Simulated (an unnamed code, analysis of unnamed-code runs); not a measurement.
**A hop of H in SrAl2S4 (Cccm), charge +1**

Wanted: path and barrier of a jump of H in SrAl2S4 (Cccm) at charge +1. The case: H transfer from S to S, in a cell of 56 host atoms with 1 H put in.

Main program and level: unnamed code; plane-wave PAW DFT, PBEsol; nudged elastic band between two relaxed defect structures at fixed charge in a uniform background.

## (1) Set-up

The cell holds 57 atoms: 8 Sr, 16 Al, 32 S and 1 H. Cell: a = 14.695 Å, b = 11.978 Å, c = 11.937 Å, α = 75.8°, β = 52.2°, γ = 52.0°. It derives from SrAl2S4 (space group Cccm). Nearest the centre at fractional (0.500, 0.500, 0.750): H57 at 0.34 Å, Al14 at 1.48 Å, Al12 at 1.48 Å, S48 at 1.72 Å, S54 at 1.72 Å, S28 at 3.33 Å, S30 at 3.33 Å, S32 at 3.48 Å. The cell carries charge +1.

The cell's shortest repeat is 11.8 Å.

## (2) Relaxation of the start point, charge +1

The ends come first: from an unrelaxed start the top is counted from too high an energy, and the barrier comes out too low. Small random displacements break the symmetry of the ideal sites, so that the defect can distort if it gains by it. The charge of +1 is set by the electron count, and a uniform background keeps the cell neutral.

Input file qp1.start/input.yaml:

```yaml
crystal:
  lattice:
    - [0.0, 10.36681651, 10.41477529]
    - [5.9170856, 0.0, 10.41477529]
    - [5.9170856, 10.36681651, 0.0]
  atoms:
    - { symbol: Sr, position: [0.375, 0.875, 0.125] }
    - { symbol: Sr, position: [0.375, 0.875, 0.625] }
    - { symbol: Sr, position: [0.875, 0.375, 0.125] }
    - { symbol: Sr, position: [0.875, 0.375, 0.625] }
    - { symbol: Sr, position: [0.125, 0.625, 0.375] }
    - { symbol: Sr, position: [0.125, 0.625, 0.875] }
    - { symbol: Sr, position: [0.625, 0.125, 0.375] }
    - { symbol: Sr, position: [0.625, 0.125, 0.875] }
    - { symbol: Al, position: [0.11860937, 0.88139063, 0.11981371] }
    - { symbol: Al, position: [0.11860937, 0.88139063, 0.61981371] }
    - { symbol: Al, position: [0.61860937, 0.38139063, 0.11981371] }
    - { symbol: Al, position: [0.61860937, 0.38139063, 0.61981371] }
    - { symbol: Al, position: [0.38139063, 0.61860937, 0.38018629] }
    - { symbol: Al, position: [0.38139063, 0.61860937, 0.88018629] }
    - { symbol: Al, position: [0.88139063, 0.11860937, 0.38018629] }
    - { symbol: Al, position: [0.88139063, 0.11860937, 0.88018629] }
    - { symbol: Al, position: [0.36981371, 0.13018629, 0.36860937] }
    - { symbol: Al, position: [0.36981371, 0.13018629, 0.86860937] }
    - { symbol: Al, position: [0.86981371, 0.63018629, 0.36860937] }
    - { symbol: Al, position: [0.86981371, 0.63018629, 0.86860937] }
    - { symbol: Al, position: [0.13018629, 0.36981371, 0.13139063] }
    - { symbol: Al, position: [0.13018629, 0.36981371, 0.63139063] }
    - { symbol: Al, position: [0.63018629, 0.86981371, 0.13139063] }
    - { symbol: Al, position: [0.63018629, 0.86981371, 0.63139063] }
    - { symbol: S, position: [0.32363617, 0.67636383, 0.09106716] }
    - { symbol: S, position: [0.32363617, 0.67636383, 0.59106716] }
    - { symbol: S, position: [0.82363617, 0.17636383, 0.09106716] }
    - { symbol: S, position: [0.82363617, 0.17636383, 0.59106716] }
    - { symbol: S, position: [0.17636383, 0.82363617, 0.40893284] }
    - { symbol: S, position: [0.17636383, 0.82363617, 0.90893284] }
    - { symbol: S, position: [0.67636383, 0.32363617, 0.40893284] }
    - { symbol: S, position: [0.67636383, 0.32363617, 0.90893284] }
    - { symbol: S, position: [0.34106716, 0.15893284, 0.07363617] }
    - { symbol: S, position: [0.34106716, 0.15893284, 0.57363617] }
    - { symbol: S, position: [0.84106716, 0.65893284, 0.07363617] }
    - { symbol: S, position: [0.84106716, 0.65893284, 0.57363617] }
    - { symbol: S, position: [0.15893284, 0.34106716, 0.42636383] }
    - { symbol: S, position: [0.15893284, 0.34106716, 0.92636383] }
    - { symbol: S, position: [0.65893284, 0.84106716, 0.42636383] }
    - { symbol: S, position: [0.65893284, 0.84106716, 0.92636383] }
    - { symbol: S, position: [0.41743095, 0.91743095, 0.33256905] }
    - { symbol: S, position: [0.41743095, 0.91743095, 0.83256905] }
    - { symbol: S, position: [0.91743095, 0.41743095, 0.33256905] }
    - { symbol: S, position: [0.91743095, 0.41743095, 0.83256905] }
    - { symbol: S, position: [0.08256905, 0.08256905, 0.16743095] }
    - { symbol: S, position: [0.08256905, 0.08256905, 0.66743095] }
    - { symbol: S, position: [0.58256905, 0.58256905, 0.16743095] }
    - { symbol: S, position: [0.58256905, 0.58256905, 0.66743095] }
    - { symbol: S, position: [0.08256905, 0.58256905, 0.16743095] }
    - { symbol: S, position: [0.08256905, 0.58256905, 0.66743095] }
    - { symbol: S, position: [0.58256905, 0.08256905, 0.16743095] }
    - { symbol: S, position: [0.58256905, 0.08256905, 0.66743095] }
    - { symbol: S, position: [0.41743095, 0.41743095, 0.33256905] }
    - { symbol: S, position: [0.41743095, 0.41743095, 0.83256905] }
    - { symbol: S, position: [0.91743095, 0.91743095, 0.33256905] }
    - { symbol: S, position: [0.91743095, 0.91743095, 0.83256905] }
    - { symbol: H, position: [0.483666, 0.483666, 0.766334] }
total_charge: 1
basis:
  ecutwfc: 420
  xc_grid: 2
hamiltonian:
  xc: pbesol
kpoints:
  mp_grid: { grid: [1, 1, 1] }
scf:
  occupations: { method: fixed }
  max_iter: 60
output:
  forces: true
relax:
  f_tol: 0.02
  max_steps: 70
  random_displacement: { amplitude: 0.03, seed: 7954 }
```

On the command line:

```bash
dft run input.yaml --threads 4 --pin off --max-ram 7536MiB --backend cpu --events-out ev --progress --plain --runs-dir out
```

Numbers of over 12 decimals in the logs are rounded to 6 here.

Log:

```text
[... repeated set-up lines and file paths are left out, and long positions are rounded to six places ...]
The last accepted step is kept in <dir> (removed where the run ends without a failure and the disk answers)
Engine: dft, aarch64-unknown-linux-gnu
Pseudopotentials: kind: paw
Pseudopotential: Sr, paw, valence charge 10, recommended cutoff 420 eV (normal), Sr.paw
Pseudopotential: Al, paw, valence charge 3, recommended cutoff 420 eV (normal), Al.paw
Pseudopotential: S, paw, valence charge 6, recommended cutoff 420 eV (normal), S.paw
Pseudopotential: H, paw, valence charge 1, recommended cutoff 420 eV (normal), H.paw
Functional definition: PBEsol
  exchange = pbesol_x
  correlation = pbesol_c
Crystal: 57 atoms, lattice volume = 1277.713 Å³
Basis set: ecut = 420 eV, 24919 PW (Γ), exchange–correlation on 200×162×160 points (8 copies of the dense FFT grid, shifted against one another)
Bands: 217, of which v1, the nominal top of the filled ones, is band 160 counted from 1 (159 counted from 0)
Symmetry: 1 space group operations
k-points: 1
Non-local potential: Sr, projectors of the file, l = 0: 3, l = 1: 2, l = 2: 2
Non-local potential: Al, projectors of the file, l = 0: 2, l = 1: 2, l = 2: 1
Non-local potential: S, projectors of the file, l = 0: 2, l = 1: 2, l = 2: 2
Non-local potential: H, projectors of the file, l = 0: 2, l = 1: 1
PAW form: soft (Blöchl's): semilocal exchange-correlation on the pseudo side does not see the compensation charge
PAW frozen core: Sr, regenerated for the run's functional, and the local potential with it (the file was generated under x = pbe(κ = 0.804, μ = 0.219515), c = pbe(β = 0.066725))
PAW frozen core: Al, regenerated for the run's functional, and the local potential with it (the file was generated under x = pbe(κ = 0.804, μ = 0.219515), c = pbe(β = 0.066725))
PAW frozen core: S, regenerated for the run's functional, and the local potential with it (the file was generated under x = pbe(κ = 0.804, μ = 0.219515), c = pbe(β = 0.066725))
PAW one-centre angular grid: Sr, 110 points (default); XC on 64 Gauss nodes
PAW one-centre angular grid: Al, 110 points (default); XC on 64 Gauss nodes
PAW one-centre angular grid: S, 110 points (default); XC on 64 Gauss nodes
PAW one-centre angular grid: H, 110 points (default); XC on 64 Gauss nodes
Initial density: superposition of atomic densities (neutral atoms scaled as one to the charged cell's electrons: chi_scale 0, normalization atom), corrected by the library's trained network
Initial wavefunctions: pseudopotential atomic-orbital guess
Functional: x = pbesol(κ = 0.804, μ = 0.123457), c = pbesol(β = 0.046)
SCF iter   1: F=—  HF=-64747.479157 eV  |F-HF|=—  |Δ(HF+E_count)|=         —  Δρ=4.05e-3  dr2=5.92e-1  ethr=1.77e-3  ⟨swp⟩=6.0  Hψ=854  notcnv=0  defer=54
preconditioner: auto → Resta (q_TF=auto, 2.166 Å⁻¹)  ε∞=3.4  [insulator: Δε(μ)=2.948 eV  Ē_g=11.598 eV  n_scr=192 (ndim 8)  ℏωp=18.1 eV  f_vac=0.035  ε∞_Penn≈3.4]
SCF iter   2: F=—  HF=-64747.320417 eV  |F-HF|=—  |Δ(HF+E_count)|=   1.59e-1  Δρ=1.78e-3  dr2=1.06e-1  ethr=1.85e-4  ⟨swp⟩=4.0  Hψ=359  notcnv=0  defer=55
SCF iter   3: F=—  HF=-64747.289540 eV  |F-HF|=—  |Δ(HF+E_count)|=   3.09e-2  Δρ=5.96e-4  dr2=7.99e-3  ethr=3.31e-5  ⟨swp⟩=4.0  Hψ=322  notcnv=0  defer=44
automatic band count: iteration 3 solves 206 bands in place of 217: the levels show a gap, and the empty bands left out lie too high to hold charge; the band table lists the bands solved (type scf.n_extra_bands for more)
SCF iter   4: F=—  HF=-64747.289245 eV  |F-HF|=—  |Δ(HF+E_count)|=   2.95e-4  Δρ=1.89e-4  dr2=9.92e-4  ethr=2.50e-6  ⟨swp⟩=3.0  Hψ=344  notcnv=0  defer=44
SCF iter   5: F=—  HF=-64747.289197 eV  |F-HF|=—  |Δ(HF+E_count)|=   4.73e-5  Δρ=6.07e-5  dr2=8.93e-5  ethr=3.10e-7  ⟨swp⟩=2.0  Hψ=293  notcnv=0  defer=44
SCF iter   6: F=-64747.289227 eV  HF=-64747.289218 eV  |F-HF|=8.92e-6  |Δ(HF+E_count)|=   2.09e-5  Δρ=1.98e-5  dr2=8.35e-6  ethr=3.12e-9  ⟨swp⟩=5.0  Hψ=759  notcnv=0
SCF 1 converged in 6 iterations: F = -64747.289227 eV  dr2 = 8.35e-6
  greatest PAW one-centre occupation: 0.986 electrons in one spin orbital (limit 2), on the Sr atom at site 3 (counted from 0), in its partial waves of l = 0
relax step   1: F+E_penalty+E_count = -64747.28922713 eV  Δ(F+E_penalty+E_count) = +0.000e0 eV  max|allowed force component| = 5.288e0 eV/Å  Δτ_max = 0.0000 Å  (6 SCF iters, dr2 threshold 1.00e-5 eV, accepted)
[... the SCF cycles and remarks between the steps are left out from here to the last step ...]
relax step   2: F+E_penalty+E_count = -64748.49091036 eV  Δ(F+E_penalty+E_count) = -1.202e0 eV  max|allowed force component| = 2.075e0 eV/Å  Δτ_max = 0.1950 Å  (6 SCF iters, dr2 threshold 1.00e-4 eV, accepted)
relax step   3: F+E_penalty+E_count = -64748.85714489 eV  Δ(F+E_penalty+E_count) = -3.662e-1 eV  max|allowed force component| = 5.060e-1 eV/Å  Δτ_max = 0.2000 Å  (5 SCF iters, dr2 threshold 1.00e-4 eV, accepted)
relax step   4: F+E_penalty+E_count = -64748.99801545 eV  Δ(F+E_penalty+E_count) = -1.409e-1 eV  max|allowed force component| = 6.586e-1 eV/Å  Δτ_max = 0.1956 Å  (5 SCF iters, dr2 threshold 1.60e-5 eV, accepted)
relax step   5: F+E_penalty+E_count = -64749.16099629 eV  Δ(F+E_penalty+E_count) = -1.630e-1 eV  max|allowed force component| = 9.304e-1 eV/Å  Δτ_max = 0.1966 Å  (5 SCF iters, dr2 threshold 2.71e-5 eV, accepted)
relax step   6: F+E_penalty+E_count = -64749.36962912 eV  Δ(F+E_penalty+E_count) = -2.086e-1 eV  max|allowed force component| = 1.066e0 eV/Å  Δτ_max = 0.1996 Å  (4 SCF iters, dr2 threshold 1.00e-4 eV, accepted)
relax step   7: F+E_penalty+E_count = -64749.60019924 eV  Δ(F+E_penalty+E_count) = -2.306e-1 eV  max|allowed force component| = 9.841e-1 eV/Å  Δτ_max = 0.1951 Å  (4 SCF iters, dr2 threshold 1.00e-4 eV, accepted)
relax step   8: F+E_penalty+E_count = -64749.82091426 eV  Δ(F+E_penalty+E_count) = -2.207e-1 eV  max|allowed force component| = 6.948e-1 eV/Å  Δτ_max = 0.1950 Å  (4 SCF iters, dr2 threshold 1.00e-4 eV, accepted)
relax step   9: F+E_penalty+E_count = -64749.99826151 eV  Δ(F+E_penalty+E_count) = -1.773e-1 eV  max|allowed force component| = 5.524e-1 eV/Å  Δτ_max = 0.1950 Å  (4 SCF iters, dr2 threshold 1.00e-4 eV, accepted)
relax step  10: F+E_penalty+E_count = -64750.12299269 eV  Δ(F+E_penalty+E_count) = -1.247e-1 eV  max|allowed force component| = 3.711e-1 eV/Å  Δτ_max = 0.2000 Å  (4 SCF iters, dr2 threshold 1.00e-4 eV, accepted)
relax step  11: F+E_penalty+E_count = -64750.19161069 eV  Δ(F+E_penalty+E_count) = -6.862e-2 eV  max|allowed force component| = 1.417e-1 eV/Å  Δτ_max = 0.2000 Å  (4 SCF iters, dr2 threshold 6.21e-5 eV, accepted)
relax step  12: F+E_penalty+E_count = -64750.20026629 eV  Δ(F+E_penalty+E_count) = -8.656e-3 eV  max|allowed force component| = 1.150e-1 eV/Å  Δτ_max = 0.1297 Å  (5 SCF iters, dr2 threshold 2.93e-6 eV, accepted)
relax step  13: F+E_penalty+E_count = -64750.20057826 eV  Δ(F+E_penalty+E_count) = -3.120e-4 eV  max|allowed force component| = 2.920e-1 eV/Å  Δτ_max = 0.0252 Å  (5 SCF iters, dr2 threshold 1.93e-6 eV, accepted)
relax step  14: F+E_penalty+E_count = -64750.20315709 eV  Δ(F+E_penalty+E_count) = -2.579e-3 eV  max|allowed force component| = 1.337e-2 eV/Å  Δτ_max = 0.0157 Å  (3 SCF iters, dr2 threshold 5.62e-5 eV, accepted)
iter 1 solved again at ethr=4.57e-9 eV; its pass at ethr=3.10e-3 eV (dr2=1.46e-5 eV) is discarded
SCF iter   1: F=—  HF=-64750.203165 eV  |F-HF|=—  |Δ(HF+E_count)|=         —  Δρ=3.73e-5  dr2=1.46e-5  ethr=4.57e-9  ⟨swp⟩=1.0  Hψ=436  notcnv=0  defer=43
automatic band count: iteration 1 solves 206 bands in place of 217: the levels show a gap, and the empty bands left out lie too high to hold charge; the band table lists the bands solved (type scf.n_extra_bands for more)
SCF iter   2: F=—  HF=-64750.203159 eV  |F-HF|=—  |Δ(HF+E_count)|=   5.67e-6  Δρ=2.04e-5  dr2=4.46e-6  ethr=4.57e-9  ⟨swp⟩=2.0  Hψ=165  notcnv=0  defer=43
SCF iter   3: F=—  HF=-64750.203159 eV  |F-HF|=—  |Δ(HF+E_count)|=   2.15e-7  Δρ=4.37e-6  dr2=3.47e-7  ethr=1.39e-9  ⟨swp⟩=2.0  Hψ=271  notcnv=0  defer=43
SCF iter   4: F=-64750.203159 eV  HF=-64750.203159 eV  |F-HF|=2.01e-8  |Δ(HF+E_count)|=   4.02e-8  Δρ=1.00e-6  dr2=1.79e-8  ethr=3.13e-11  ⟨swp⟩=5.0  Hψ=702  notcnv=0
SCF 15 converged in 4 iterations: F = -64750.203159 eV  dr2 = 1.79e-8
relax step  15: F+E_penalty+E_count = -64750.20315918 eV  Δ(F+E_penalty+E_count) = -2.092e-6 eV  max|allowed force component| = 1.325e-2 eV/Å  Δτ_max = 0.0000 Å  (4 SCF iters, accepted)
SCF converged after 4 iterations
Free energy (F): -64750.203159 eV
Harris-Foulkes:  -64750.203159 eV  (|F-HF|=2.01e-8)
Internal energy: -64750.203159 eV  (E = F + TS)
E sigma→0 (E₀):  -64750.203159 eV
Fermi energy:    4.500806 eV
--- Per-component energies (eV) ---
  E_band       = -984.790867
  E_kinetic    = 5787.049801
  E_local      = -10282.605143  (includes V_loc(G=0)·N_el)
  E_nonlocal   = 2701.979332
  E_hartree    = 2972.498239
  E_xc         = -5102.026767
  E_vxc        = -4583.802215  (∫ρ·V_xc dr)
  E_paw        = -47127.467701  (= ΣΔE_a)
  E_vpaw       = -552.407514  (= ΣTr[D̂ρ^β])
  E_aug_tail   = -0.001045  (compensation charges beyond the density's cutoff)
  E_ewald      = -13702.993257
  E_core_change = 3.363381  (= ΣΔE_core)
  E_smearing   = -0.000000  (= −TS)
  E_closure    = -0.000000  (closes the sum)
  E_deformation_potential = 12.312431  (in the stress; not in F)
  Σ components = -64750.203159   (vs F -64750.203159, Δ=0.00e0)
--- Forces (eV/Å), atoms counted from 1 ---
  atom   1  Sr     0.00055011     0.00169420     0.00133075
  atom   2  Sr     0.00022389    -0.00335769    -0.00005827
  [... 9 atoms left out ...]
  atom  12  Al     0.00576270    -0.00697127    -0.00618858
  [... 1 atom left out ...]
  atom  14  Al     0.00853931    -0.00709294     0.00682961
  [... 10 atoms left out ...]
  atom  25  S     -0.00020022     0.00150965    -0.00130085
  atom  26  S     -0.00426124    -0.00454243     0.00099567
  [... 1 atom left out ...]
  atom  28  S      0.00622331     0.00304131    -0.00260009
  [... 1 atom left out ...]
  atom  30  S      0.00589676     0.00794073     0.00244882
  [... 1 atom left out ...]
  atom  32  S     -0.01001185    -0.01246445    -0.00063270
  [... 15 atoms left out ...]
  atom  48  S     -0.00043287     0.00659561     0.00760671
  [... 5 atoms left out ...]
  atom  54  S     -0.01325089     0.00675106    -0.00532144
  [... 2 atoms left out ...]
  atom  57  H      0.00385550    -0.00151310    -0.00102372
  max |Σ_I F_I| component: 6.94e-5 eV/Å
--- Relaxed structure (15 steps of the walk, 15 accepted, 0 SCFs on fresh bases) ---
  F+E_penalty+E_count = -64750.20315918 eV   max|allowed force component| = 1.325e-2 eV/Å
  atoms:
    - { symbol: Sr, position: [0.370364, 0.879937, 0.126329] }
    - { symbol: Sr, position: [0.373196, 0.882618, 0.617824] }
    [... 9 atoms left out ...]
    - { symbol: Al, position: [0.633771, 0.384121, 0.606294] }
    [... 1 atom left out ...]
    - { symbol: Al, position: [0.380314, 0.644206, 0.871792] }
    [... 10 atoms left out ...]
    - { symbol: S, position: [0.322140, 0.682525, 0.087029] }
    - { symbol: S, position: [0.322499, 0.674262, 0.593376] }
    [... 1 atom left out ...]
    - { symbol: S, position: [0.827868, 0.176465, 0.586918] }
    [... 1 atom left out ...]
    - { symbol: S, position: [0.172205, 0.831842, 0.905381] }
    [... 1 atom left out ...]
    - { symbol: S, position: [0.670789, 0.325484, 0.908218] }
    [... 15 atoms left out ...]
    - { symbol: S, position: [0.586692, 0.590015, 0.658108] }
    [... 5 atoms left out ...]
    - { symbol: S, position: [0.430168, 0.420331, 0.836339] }
    [... 2 atoms left out ...]
    - { symbol: H, position: [0.501126, 0.386793, 0.895388] }
```

It took 52 s on 4 threads of Arm Neoverse V2, shared host; peak memory 1.2 GiB; 3.2 min of CPU time.

Relaxation path:

| step | energy less that of the first step (eV) | largest force component (eV/Å) |
| --- | --- | --- |
| 1 | 0.0000 | 5.2883 |
| 2 | -1.2017 | 2.0750 |
| 3 | -1.5679 | 0.5060 |
| 4 | -1.7088 | 0.6586 |
| 5 | -1.8718 | 0.9304 |
| 6 | -2.0804 | 1.0663 |
| 7 | -2.3110 | 0.9841 |
| 8 | -2.5317 | 0.6948 |
| 9 | -2.7090 | 0.5524 |
| 10 | -2.8338 | 0.3711 |
| 11 | -2.9024 | 0.1417 |
| 12 | -2.9110 | 0.1150 |
| 13 | -2.9114 | 0.2920 |
| 14 | -2.9139 | 0.0134 |
| 15 | -2.9139 | 0.0133 |

The atoms that moved most (Å, from the sites as typed, ahead of the random displacement, the mean shift of all atoms taken out):

| atom | dx | dy | dz | length |
| --- | --- | --- | --- | --- |
| H57 | 0.189 | 1.522 | -0.829 | 1.743 |
| Al14 | 0.100 | -0.095 | 0.254 | 0.289 |
| Sr8 | -0.258 | 0.059 | -0.099 | 0.283 |
| S54 | 0.038 | 0.174 | 0.161 | 0.240 |
| Al12 | -0.066 | 0.020 | 0.185 | 0.197 |
| Sr6 | 0.132 | -0.090 | -0.048 | 0.167 |
| S48 | -0.013 | -0.051 | 0.119 | 0.130 |
| Sr2 | 0.001 | -0.090 | 0.059 | 0.107 |

Neighbours of H57 at the end:

| atom | distance (Å) |
| --- | --- |
| S54 | 1.411 |
| S32 | 2.221 |
| Al14 | 2.486 |
| Sr8 | 2.708 |
| Al12 | 2.728 |
| S25 | 3.132 |
| S28 | 3.306 |
| S48 | 3.400 |

Numbers from this step:

| Quantity | Value |
| --- | --- |
| free energy | -64750.2032 eV |
| largest move from the ideal geometry of this structure, a common shift of the far atoms taken out | 1.770 Å |

The relaxation gained 2.914 eV and ended with a largest force component of 0.013 eV/Å.

(Part 1 of 4 ends here.)

[Logs are printed without paths, hosts, clocks, repeated set-up lines and the standing remarks that a program may print on its own settings, such as how far it seeks lower states.]

[Hosts, paths, dates, database ids (printed as entryN), source tags and the programs' standing remarks are cut or masked in the printed files.]
